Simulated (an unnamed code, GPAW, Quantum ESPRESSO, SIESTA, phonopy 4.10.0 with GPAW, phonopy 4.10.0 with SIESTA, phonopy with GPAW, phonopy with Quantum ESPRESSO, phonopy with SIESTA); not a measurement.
# ScGa3 (Pm-3m): frozen phonons in the unit cell, part 2 of 2

Aim: the zone-centre modes of ScGa3 (Pm-3m) from the forces on displaced atoms, in more than one program.

Quantum ESPRESSO 7.5; DFT LDA, scalar-relativistic, plane waves, JTH PAW pseudopotentials (first level; the others are named where they enter).

So far, highest optical zone-centre mode (no LO-TO term) (cm⁻¹): step 5 (from forces to phonons, Quantum ESPRESSO LDA (own cell)) 264.

## 8. From forces to phonons, GPAW LDA (own cell)

Level of this step: DFT LDA, scalar-relativistic, plane waves, GPAW PAW setups (phonopy 4.10.0 with GPAW).

Contents of phonons.py:

```python
import numpy as np
import phonopy

ph = phonopy.load('phonopy_disp.yaml', produce_fc=False, is_nac=False)
f = np.load('forces.npy')
ph.forces = f - f.mean(axis=1, keepdims=True)
ph.produce_force_constants()
ph.symmetrize_force_constants()
ph.run_qpoints([[0, 0, 0]])
print('THz', np.round(ph.qpoints.frequencies[0], 3))
ph.set_irreps([0, 0, 0], degeneracy_tolerance=0.05)
ph.show_irreps()
```

Started as:

```
$ python phonons.py
```

What it wrote:

```text
THz [-0.     0.     0.     4.141  4.141  4.141  4.337  4.337  4.337  7.86
  7.86   7.86 ]

-------------------------------
  Irreducible representations
-------------------------------
q-point: [0. 0. 0.]
Point group: m-3m
Point group at q-point: m-3m

Original rotation matrices:

     1         2         3         4         5         6
 --------  --------  --------  --------  --------  --------
  1  0  0  -1  0  0   0 -1  0   0  1  0  -1  0  0   1  0  0
  0  1  0   0 -1  0   1  0  0  -1  0  0   0 -1  0   0  1  0
  0  0  1   0  0 -1   0  0  1   0  0 -1   0  0  1   0  0 -1

     7         8         9        10        11        12
 --------  --------  --------  --------  --------  --------
  0  1  0   0 -1  0   1  0  0  -1  0  0   0 -1  0   0  1  0
 -1  0  0   1  0  0   0 -1  0   0  1  0  -1  0  0   1  0  0
  0  0  1   0  0 -1   0  0 -1   0  0  1   0  0 -1   0  0  1

    13        14        15        16        17        18
 --------  --------  --------  --------  --------  --------
 -1  0  0   1  0  0   0  1  0   0 -1  0   0  0  1   0  0 -1
  0  1  0   0 -1  0   1  0  0  -1  0  0   1  0  0  -1  0  0
  0  0 -1   0  0  1   0  0 -1   0  0  1   0  1  0   0 -1  0

    19        20        21        22        23        24
 --------  --------  --------  --------  --------  --------
  0  0  1   0  0 -1   0  0  1   0  0 -1   0  0  1   0  0 -1
  0 -1  0   0  1  0  -1  0  0   1  0  0   0  1  0   0 -1  0
  1  0  0  -1  0  0   0 -1  0   0  1  0  -1  0  0   1  0  0

    25        26        27        28        29        30
 --------  --------  --------  --------  --------  --------
  0  0 -1   0  0  1   0  0 -1   0  0  1   0  0 -1   0  0  1
  1  0  0  -1  0  0   0 -1  0   0  1  0  -1  0  0   1  0  0
  0 -1  0   0  1  0  -1  0  0   1  0  0   0  1  0   0 -1  0

    31        32        33        34        35        36
 --------  --------  --------  --------  --------  --------
  0  0 -1   0  0  1   0  1  0   0 -1  0   1  0  0  -1  0  0
[...]
37        38        39        40        41        42
 --------  --------  --------  --------  --------  --------
[...]
43        44        45        46        47        48
 --------  --------  --------  --------  --------  --------
[...]
Transformation matrix:

 1.000  0.000  0.000
 0.000  1.000  0.000
 0.000  0.000  1.000

Rotation matrices after transformation matrix:

     E         i        C4        S4       C4^2       sgh
 --------  --------  --------  --------  --------  --------
[...]
C4        S4       C4^2       sgh       C2        sgd
 --------  --------  --------  --------  --------  --------
[...]
C4^2       sgh       C2        sgd       C3        S6
 --------  --------  --------  --------  --------  --------
[...]
C2        sgd       C3        S6        C4        S4
 --------  --------  --------  --------  --------  --------
[...]
C3        S6        C2        sgd       C3        S6
 --------  --------  --------  --------  --------  --------
[...]
C4        S4        C3        S6        C4        S4
 --------  --------  --------  --------  --------  --------
[...]
0  1  0   0 -1  0   0  0  1   0  0 -1   0  0  1   0  0 -1
  1  0  0  -1  0  0   1  0  0  -1  0  0   0 -1  0   0  1  0

    C3        S6        C2        sgd       C3        S6
 --------  --------  --------  --------  --------  --------
  0 -1  0   0  1  0  -1  0  0   1  0  0   0 -1  0   0  1  0
  0  0  1   0  0 -1   0  0  1   0  0 -1   0  0 -1   0  0  1
 -1  0  0   1  0  0   0  1  0   0 -1  0   1  0  0  -1  0  0

    C2        sgd       C3        S6        C4        S4
 --------  --------  --------  --------  --------  --------
 -1  0  0   1  0  0   0  1  0   0 -1  0   1  0  0  -1  0  0
  0  0 -1   0  0  1   0  0 -1   0  0  1   0  0 -1   0  0  1
  0 -1  0   0  1  0  -1  0  0   1  0  0   0  1  0   0 -1  0

Character table:

  1 (  -0.000): T1u
    ( 3,   0.0) ( 3, 180.0) ( 1,   0.0) ( 1, 180.0) ( 1, 180.0) ( 1,   0.0)
    ( 1,   0.0) ( 1, 180.0) ( 1, 180.0) ( 1,   0.0) ( 1, 180.0) ( 1,   0.0)
    ( 1, 180.0) ( 1,   0.0) ( 1, 180.0) ( 1,   0.0) ( 0,   0.0) ( 0,   0.0)
    ( 1, 180.0) ( 1,   0.0) ( 0,   0.0) ( 0,   0.0) ( 1,   0.0) ( 1, 180.0)
    ( 0,   0.0) ( 0,   0.0) ( 1, 180.0) ( 1,   0.0) ( 0,   0.0) ( 0,   0.0)
    ( 1,   0.0) ( 1, 180.0) ( 0,   0.0) ( 0,   0.0) ( 1,   0.0) ( 1, 180.0)
    ( 0,   0.0) ( 0,   0.0) ( 1, 180.0) ( 1,   0.0) ( 0,   0.0) ( 0,   0.0)
    ( 1, 180.0) ( 1,   0.0) ( 0,   0.0) ( 0,   0.0) ( 1,   0.0) ( 1, 180.0)

  4 (   4.141): T2u
    ( 3,   0.0) ( 3, 180.0) ( 1, 180.0) ( 1,   0.0) ( 1, 180.0) ( 1,   0.0)
    ( 1, 180.0) ( 1,   0.0) ( 1, 180.0) ( 1,   0.0) ( 1,   0.0) ( 1, 180.0)
    ( 1, 180.0) ( 1,   0.0) ( 1,   0.0) ( 1, 180.0) ( 0,   0.0) ( 0,   0.0)
    ( 1,   0.0) ( 1, 180.0) ( 0,   0.0) ( 0,   0.0) ( 1, 180.0) ( 1,   0.0)
    ( 0,   0.0) ( 0,   0.0) ( 1,   0.0) ( 1, 180.0) ( 0,   0.0) ( 0,   0.0)
    ( 1, 180.0) ( 1,   0.0) ( 0,   0.0) ( 0,   0.0) ( 1, 180.0) ( 1,   0.0)
    ( 0,   0.0) ( 0,   0.0) ( 1,   0.0) ( 1, 180.0) ( 0,   0.0) ( 0,   0.0)
    ( 1,   0.0) ( 1, 180.0) ( 0,   0.0) ( 0,   0.0) ( 1, 180.0) ( 1,   0.0)

  7 (   4.337): T1u
[...]
10 (   7.860): T1u
    ( 3,   0.0) ( 3, 180.0) ( 1,   0.0) ( 1, 180.0) ( 1, 180.0) ( 1,   0.0)
    ( 1,   0.0) ( 1, 180.0) ( 1, 180.0) ( 1,   0.0) ( 1, 180.0) ( 1,   0.0)
    ( 1, 180.0) ( 1,   0.0) ( 1, 180.0) ( 1,   0.0) ( 0,   0.0) ( 0,   0.0)
    ( 1, 180.0) ( 1,   0.0) ( 0,   0.0) ( 0,   0.0) ( 1,   0.0) ( 1, 180.0)
    ( 0,   0.0) ( 0,   0.0) ( 1, 180.0) ( 1,   0.0) ( 0,   0.0) ( 0,   0.0)
    ( 1,   0.0) ( 1, 180.0) ( 0,   0.0) ( 0,   0.0) ( 1,   0.0) ( 1, 180.0)
    ( 0,   0.0) ( 0,   0.0) ( 1, 180.0) ( 1,   0.0) ( 0,   0.0) ( 0,   0.0)
    ( 1, 180.0) ( 1,   0.0) ( 0,   0.0) ( 0,   0.0) ( 1,   0.0) ( 1, 180.0)
```

Worked out from the results:

| Property | Result |
| --- | --- |
| highest optical zone-centre mode (no LO-TO term) | 262.2 cm⁻¹ |
| lowest optical zone-centre mode | 138.1 cm⁻¹ |

No LO-TO term; unit eigenvectors of the mass-weighted matrix. Modes at Γ, with each element's share of the kinetic energy:

| mode | frequency (cm⁻¹) | symmetry | Sc % | Ga % |
| --- | --- | --- | --- | --- |
| 1 | 0.0 | T1u | 18 | 82 |
| 2 | 0.0 | T1u | 18 | 82 |
| 3 | 0.0 | T1u | 18 | 82 |
| 4 | 138.1 | T2u | 0 | 100 |
| 5 | 138.1 | T2u | 0 | 100 |
| 6 | 138.1 | T2u | 0 | 100 |
| 7 | 144.7 | T1u | 15 | 85 |
| 8 | 144.7 | T1u | 15 | 85 |
| 9 | 144.7 | T1u | 15 | 85 |
| 10 | 262.2 | T1u | 67 | 33 |
| 11 | 262.2 | T1u | 67 | 33 |
| 12 | 262.2 | T1u | 67 | 33 |

The highest optical mode goes from 264.0 cm⁻¹ in the first level to 262.2 cm⁻¹, in a cell 0.4 % larger.

## 9. Side by side: Quantum ESPRESSO LDA JTH PAW 50 (own cell) and GPAW LDA 600 (own cell)

Modes are matched by rank at each shared wavevector, so modes of unlike symmetry can be paired where their order differs.

Worked out from the results:

- root-mean-square difference: 4.25 cm⁻¹
- largest difference: 7.06 cm⁻¹

Mode numbers are those of the first run; the acoustic modes at Γ are left out. Frequencies side by side, by row:

| q (reciprocal lattice) | mode | Quantum ESPRESSO LDA JTH PAW 50 (own cell) (cm⁻¹) | GPAW LDA 600 (own cell) (cm⁻¹) |
| --- | --- | --- | --- |
| 0 0 0 | 4 | 137 | 138.1 |
| 0 0 0 | 5 | 137 | 138.1 |
| 0 0 0 | 6 | 137 | 138.1 |
| 0 0 0 | 7 | 137.6 | 144.7 |
| 0 0 0 | 8 | 137.6 | 144.7 |
| 0 0 0 | 9 | 137.6 | 144.7 |
| 0 0 0 | 10 | 264 | 262.2 |
| 0 0 0 | 11 | 264 | 262.2 |
| 0 0 0 | 12 | 264 | 262.2 |

The largest difference on the solved modes is 7.1 cm⁻¹, 2.7 % of the first level's highest frequency, between 138 and 145 cm⁻¹ as paired by rank.

## 10. Relaxing the cell, SIESTA LDA DZP

A level has its own equilibrium cell, which is sought here; levels that aren't relaxed below take the first one's cell. Strictly confined atomic orbitals (DZP) keep the basis small; forces then carry an error of the basis and a ripple from the real-space grid.

This step: DFT LDA, numerical atomic orbitals (DZP), PseudoDojo norm-conserving pseudopotentials converted to PSML (SIESTA 5.4.2).

Contents of relax.py:

```python
import os
import numpy as np
from ase.io import read, write
from ase.units import Rydberg
from ase.calculators.siesta import Siesta
from ase.calculators.siesta.parameters import Species
from ase.constraints import FixSymmetry
from ase.optimize import BFGS
from ase.filters import FrechetCellFilter

def calculator(label):
    return Siesta(label='siesta', directory=label, command='mpirun -n 4 siesta < PREFIX.fdf > PREFIX.out', xc='PW92', basis_set='DZP',
                  energy_shift=0.005 * Rydberg, mesh_cutoff=800 * Rydberg, spin='non-polarized', pseudo_path=os.path.abspath('pseudo'), symlink_pseudos=True,
                  species=[Species(symbol=e, basis_set='DZP', pseudopotential=e + '.psml') for e in ['Sc', 'Ga']],
                  fdf_arguments={'kgrid.MonkhorstPack': ['10 0 0 0.0', '0 10 0 0.0', '0 0 10 0.0'], 'SCF.DM.Tolerance': 1e-6, 'MaxSCFIterations': 200, 'SCF.MustConverge': True,
                                 'ElectronicTemperature': '0.1 eV', 'SCF.Mixer.Weight': 0.2, 'SCF.Mixer.History': 8, 'Diag.ParallelOverK': True,
                                 'Grid.CellSampling': ['0.5 0.5 0.0', '0.5 0.0 0.5', '0.0 0.5 0.5']})

atoms = read('POSCAR')
atoms.set_constraint(FixSymmetry(atoms, symprec=1e-3))
atoms.calc = calculator('relax')
opt = BFGS(FrechetCellFilter(atoms), trajectory='relax.traj')
if not opt.run(fmax=0.002, steps=80):
    raise RuntimeError('relaxation not converged')
print('cell', atoms.cell.cellpar().round(4), 'volume per atom', round(atoms.get_volume() / len(atoms), 4))
```

Contents of POSCAR:

```
Sc Ga
 1.0000000000000000
     3.9991531000000000    0.0000000000000000    0.0000000000000000
     0.0000000000000000    3.9991531000000000    0.0000000000000000
     0.0000000000000000    0.0000000000000000    3.9991531000000000
 Sc  Ga 
   1   3
Direct
  0.0000000000000000  0.0000000000000000  0.0000000000000000
  0.0000000000000000  0.5000000000000000  0.5000000000000000
  0.5000000000000000  0.0000000000000000  0.5000000000000000
  0.5000000000000000  0.5000000000000000  0.0000000000000000
```

Started as:

```
$ python relax.py
```

What it wrote:

```text
[clock times left out]
Step          Energy          fmax
BFGS:    0    -7550.618930        0.175542
BFGS:    1    -7550.620186        0.158826
BFGS:    2    -7550.625835        0.001400
cell [ 4.0256  4.0256  4.0256 90.     90.     90.    ] volume per atom 16.3088
```

The steps of the relaxation:

| step | energy less that of the first step (eV) | volume (Å³) |
| --- | --- | --- |
| 1 | 0.0000 | 63.96 |
| 2 | -0.0013 | 64.08 |
| 3 | -0.0069 | 65.24 |

| conventional cell, symmetrised | before | after | change |
| --- | --- | --- | --- |
| a (Å) | 3.999 | 4.026 | +0.7 % |
| b (Å) | 3.999 | 4.026 | +0.7 % |
| c (Å) | 3.999 | 4.026 | +0.7 % |
| volume (Å³/atom) | 15.99 | 16.31 | +2.0 % |

The relaxed structure:

```xyz
4
Lattice="4.0256 0.0000 0.0000 0.0000 4.0256 0.0000 0.0000 0.0000 4.0256" Properties=species:S:1:pos:R:3 pbc="T T T"
Sc    0.0000    0.0000    0.0000
Ga    0.0000    2.0128    2.0128
Ga    2.0128    0.0000    2.0128
Ga    2.0128    2.0128    0.0000
```

Numbers from this step:

```yaml
volume_per_atom: 16.31 Å³
```

Its volume is 2.0 % above that of the first level.

## 11. Forces on displaced atoms, SIESTA LDA DZP (own cell)

Contents of forces.py:

```python
import os
import numpy as np
from ase.io import read, write
from ase.units import Rydberg
from ase.calculators.siesta import Siesta
from ase.calculators.siesta.parameters import Species
from glob import glob

def calculator(label):
    return Siesta(label='siesta', directory=label, command='mpirun -n 4 siesta < PREFIX.fdf > PREFIX.out', xc='PW92', basis_set='DZP',
                  energy_shift=0.005 * Rydberg, mesh_cutoff=800 * Rydberg, spin='non-polarized', pseudo_path=os.path.abspath('pseudo'), symlink_pseudos=True,
                  species=[Species(symbol=e, basis_set='DZP', pseudopotential=e + '.psml') for e in ['Sc', 'Ga']],
                  fdf_arguments={'kgrid.MonkhorstPack': ['10 0 0 0.0', '0 10 0 0.0', '0 0 10 0.0'], 'SCF.DM.Tolerance': 1e-6, 'MaxSCFIterations': 200, 'SCF.MustConverge': True,
                                 'ElectronicTemperature': '0.1 eV', 'SCF.Mixer.Weight': 0.2, 'SCF.Mixer.History': 8, 'Diag.ParallelOverK': True,
                                 'Grid.CellSampling': ['0.5 0.5 0.0', '0.5 0.0 0.5', '0.0 0.5 0.5']})

forces = []
for name in sorted(glob('POSCAR-*')):
    atoms = read(name, format='vasp')
    atoms.calc = calculator(name.replace('POSCAR', 'disp'))
    forces.append(atoms.get_forces())
    print(name, 'energy', round(atoms.get_potential_energy(), 6), 'eV  largest force', round(float(abs(forces[-1]).max()), 5), 'eV/A', flush=True)
np.save('forces.npy', np.array(forces))
```

Contents of POSCAR:

```
Sc Ga
 1.0000000000000000
     4.0255691999999996    0.0000000000000000    0.0000000000000000
     0.0000000000000000    4.0255691999999996    0.0000000000000000
     0.0000000000000000    0.0000000000000000    4.0255691999999996
 Sc  Ga 
   1   3
Direct
  0.0000000000000000  0.0000000000000000  0.0000000000000000
  0.0000000000000000  0.5000000000000000  0.5000000000000000
  0.5000000000000000  0.0000000000000000  0.5000000000000000
  0.5000000000000000  0.5000000000000000  0.0000000000000000
```

Contents of displace.py:

```python
import phonopy
from phonopy.interface.calculator import read_crystal_structure, write_supercells_with_displacements

cell, info = read_crystal_structure('POSCAR', interface_mode='vasp')
ph = phonopy.Phonopy(cell, supercell_matrix=[1, 1, 1], primitive_matrix='P')
ph.generate_displacements(distance=0.02)
write_supercells_with_displacements('vasp', ph.supercell, ph.supercells_with_displacements)
ph.save('phonopy_disp.yaml')
print(len(ph.supercells_with_displacements), 'displaced supercells of', len(ph.supercell), 'atoms')
```

Started as:

```
$ python displace.py
$ python forces.py
```

What it wrote:

```text
POSCAR-001 energy -7550.576921 eV  largest force 0.16159 eV/A
POSCAR-002 energy -7550.577527 eV  largest force 0.08149 eV/A
```

Worked out from the results:

```yaml
net_force_left_over_by_displaced_cell: 3.10e-4, 1.00e-5 eV/Å
```

The largest force components lie between 0.081 and 0.16 eV/Å.

## 12. Force constants by phonopy, SIESTA LDA DZP (own cell)

phonons.py is that of step 8.

Started as:

```
$ python phonons.py
```

What it wrote:

```text
THz [0.    0.    0.    4.202 4.202 4.202 4.394 4.394 4.394 7.903 7.903 7.903]

-------------------------------
  Irreducible representations
-------------------------------
q-point: [0. 0. 0.]
Point group: m-3m
Point group at q-point: m-3m

Original rotation matrices:

     1         2         3         4         5         6
 --------  --------  --------  --------  --------  --------
  1  0  0  -1  0  0   0 -1  0   0  1  0  -1  0  0   1  0  0
  0  1  0   0 -1  0   1  0  0  -1  0  0   0 -1  0   0  1  0
  0  0  1   0  0 -1   0  0  1   0  0 -1   0  0  1   0  0 -1

     7         8         9        10        11        12
 --------  --------  --------  --------  --------  --------
[...]
13        14        15        16        17        18
 --------  --------  --------  --------  --------  --------
[...]
37        38        39        40        41        42
[...]
43        44        45        46        47        48
[...]
Transformation matrix:

 1.000  0.000  0.000
 0.000  1.000  0.000
 0.000  0.000  1.000

[...]
C4^2       sgh       C2        sgd       C3        S6
[...]
C2        sgd       C3        S6        C4        S4
[...]
C3        S6        C2        sgd       C3        S6
[...]
C4        S4        C3        S6        C4        S4
[...]
C3        S6        C2        sgd       C3        S6
 --------  --------  --------  --------  --------  --------
[...]
C2        sgd       C3        S6        C4        S4
 --------  --------  --------  --------  --------  --------
[...]
0  0 -1   0  0  1   0  0 -1   0  0  1   0  0 -1   0  0  1
  0 -1  0   0  1  0  -1  0  0   1  0  0   0  1  0   0 -1  0

Character table:

  1 (  -0.000): T1u
    ( 3,   0.0) ( 3, 180.0) ( 1,   0.0) ( 1, 180.0) ( 1, 180.0) ( 1,   0.0)
    ( 1,   0.0) ( 1, 180.0) ( 1, 180.0) ( 1,   0.0) ( 1, 180.0) ( 1,   0.0)
    ( 1, 180.0) ( 1,   0.0) ( 1, 180.0) ( 1,   0.0) ( 0,   0.0) ( 0,   0.0)
[...]
4 (   4.202): T2u
[...]
7 (   4.394): T1u
[...]
10 (   7.903): T1u
[...]
( 0,   0.0) ( 0,   0.0) ( 1, 180.0) ( 1,   0.0) ( 0,   0.0) ( 0,   0.0)
    ( 1, 180.0) ( 1,   0.0) ( 0,   0.0) ( 0,   0.0) ( 1,   0.0) ( 1, 180.0)
```

Numbers from this step:

```yaml
highest_optical_zone_centre_mode_no_lo_to_term: 263.6 cm⁻¹
lowest_optical_zone_centre_mode: 140.2 cm⁻¹
```

No LO-TO term; unit eigenvectors of the mass-weighted matrix. The modes at Γ (shares of kinetic energy by element, %):

| mode | frequency (cm⁻¹) | symmetry | Sc % | Ga % |
| --- | --- | --- | --- | --- |
| 1 | 0.0 | T1u | 18 | 82 |
| 2 | 0.0 | T1u | 18 | 82 |
| 3 | 0.0 | T1u | 18 | 82 |
| 4 | 140.2 | T2u | 0 | 100 |
| 5 | 140.2 | T2u | 0 | 100 |
| 6 | 140.2 | T2u | 0 | 100 |
| 7 | 146.6 | T1u | 17 | 83 |
| 8 | 146.6 | T1u | 17 | 83 |
| 9 | 146.6 | T1u | 17 | 83 |
| 10 | 263.6 | T1u | 65 | 35 |
| 11 | 263.6 | T1u | 65 | 35 |
| 12 | 263.6 | T1u | 65 | 35 |

The highest optical mode goes from 264.0 cm⁻¹ in the first level to 263.6 cm⁻¹, in a cell 2.0 % larger.

## 13. The two compared: Quantum ESPRESSO LDA JTH PAW 50 (own cell) and SIESTA LDA DZP (own cell)

Modes are paired by rank here, not by symmetry.

Numbers from this step:

```
root-mean-square difference : 5.47 cm⁻¹
largest difference          : 8.94 cm⁻¹
```

Mode numbers are those of the first run; the acoustic modes at Γ are left out. Frequencies side by side, by row:

| q (reciprocal lattice) | mode | Quantum ESPRESSO LDA JTH PAW 50 (own cell) (cm⁻¹) | SIESTA LDA DZP (own cell) (cm⁻¹) |
| --- | --- | --- | --- |
| 0 0 0 | 4 | 137 | 140.2 |
| 0 0 0 | 5 | 137 | 140.2 |
| 0 0 0 | 6 | 137 | 140.2 |
| 0 0 0 | 7 | 137.6 | 146.6 |
| 0 0 0 | 8 | 137.6 | 146.6 |
| 0 0 0 | 9 | 137.6 | 146.6 |
| 0 0 0 | 10 | 264 | 263.6 |
| 0 0 0 | 11 | 264 | 263.6 |
| 0 0 0 | 12 | 264 | 263.6 |

The largest difference on the solved modes is 8.9 cm⁻¹, 3.4 % of the first level's highest frequency, between 138 and 147 cm⁻¹ as paired by rank.

## 14. The ladder

Results are set side by side.

Optical modes at the zone centre, no LO-TO term. Levels:

| level | volume (Å³/atom) | highest (cm⁻¹) | median (cm⁻¹) | lowest optical (cm⁻¹) | imaginary modes |
| --- | --- | --- | --- | --- | --- |
| Quantum ESPRESSO LDA JTH PAW 50 (own cell) | 15.99 | 264 | 137.6 | 137 | 0 |
| GPAW LDA 600 (own cell) | 16.06 | 262.2 | 144.7 | 138.1 | 0 |
| SIESTA LDA DZP (own cell) | 16.31 | 263.6 | 146.6 | 140.2 | 0 |

The highest mode spans 262.2 to 264.0 cm⁻¹ over the rows.

## 15. What came out

| Property | Result |
| --- | --- |
| space group after relaxation | Pm-3m |
| highest and lowest optical mode, Quantum ESPRESSO LDA JTH PAW 50 (own cell) | 264 and 137 cm⁻¹ |
| highest and lowest optical mode, GPAW LDA 600 (own cell) | 262 and 138 cm⁻¹ |
| highest and lowest optical mode, SIESTA LDA DZP (own cell) | 264 and 140 cm⁻¹ |
| highest optical zone-centre mode (no LO-TO term) (first level) | 264.0 cm⁻¹ |

In words: With Quantum ESPRESSO LDA the optical modes of ScGa3 at the zone centre run from 137 to 264 cm⁻¹, so it is stable at Γ. Each in its own relaxed cell, GPAW LDA 600 misses Quantum ESPRESSO LDA JTH PAW 50 by 1.6 %, and SIESTA LDA DZP, the farthest, misses it by 2.1 % of its highest frequency (root mean square). GPAW LDA 600 (own cell) and SIESTA LDA DZP (own cell) stand 0.68 % apart by the same measure, nearer to each other than either is to the first. Where modes are paired by rank, a crossing of modes can hide larger changes than these shares show. No row of the table has an imaginary mode at the zone centre; other wavevectors were not solved. These are harmonic frequencies at zero temperature: anharmonic shifts and linewidths and thermal expansion are left out. In a metal the frequencies hang on the k mesh and the smearing, most of all near Kohn anomalies. The unnamed code's run uses PAW files made for PBE under another functional. The electrons are smeared by 0.1 eV in the forces, which acts like an electron temperature; in a metal or semimetal, modes can move by several per cent with it and with the k mesh.

[Host names and launcher messages were left out of these logs when they were recorded.]

[Logs are printed without paths, hosts, clocks, repeated set-up lines and the standing remarks that a program may print on its own settings, such as how far it seeks lower states.]

[Hosts, paths, dates, database ids (printed as entryN), source tags and the programs' standing remarks are cut or masked in the printed files.]
